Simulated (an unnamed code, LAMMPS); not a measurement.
# Settings and their price: liquid (K,Cs)F at 1400 K (88 atoms)

Density of this cell: 2.66 g/cm³. The cell holds 88 atoms: 15 K, 29 Cs and 44 F. Cell: a = 14.875 Å, b = 14.875 Å, c = 14.875 Å, α = 90.0°, β = 90.0°, γ = 90.0°. 88 atoms (15 K, 29 Cs, 44 F) placed at random at 2.66 g/cm³, melted at 1800 K for 10 ps at fixed volume with the Lennard-Jones and Coulomb ion parameters for SPC/E (Joung and Cheatham, J. Phys. Chem. B 112, 9020 (2008)), full charges. Snapshot at the end of a hold of 20 ps at 1400 K and fixed volume.

Geometry: as built.

Reference run: Kohn-Sham DFT, PBE, PAW (set soft_2), plane waves (unnamed code), cutoff 420 eV, Γ point, fixed occupations.

```
r.m.s. force component                           : 0.3924 eV/Å
pressure                                         : -0.4525 GPa
gap (highest filled to lowest empty level) : 3.108 eV
SCF cycles                                       : 10
time                                             : 69 s on 8 threads of Arm Neoverse N1, shared host
```

Variants, in no order:
A. hamiltonian.dispersion = "d3bjatm"
B. functional LDA
C. functional revPBE
D. cutoff 350 eV

**Question.** Rank the variants by how far their forces lie from the reference's, least first.

D, A, C, B.

```csv
variant,"Δ force, r.m.s. (meV/Å)",share of r.m.s. force (%)
D. cutoff 350 eV,1.83,0.466
A. hamiltonian.dispersion = "d3bjatm",4.70,1.20
C. functional revPBE,40.4,10.3
B. functional LDA,117,29.8
```

[Logs are printed without paths, hosts, clocks, repeated set-up lines and the standing remarks that a program may print on its own settings, such as how far it seeks lower states.]

[Hosts, paths, dates, database ids (printed as entryN), source tags and the programs' standing remarks are cut or masked in the printed files.]
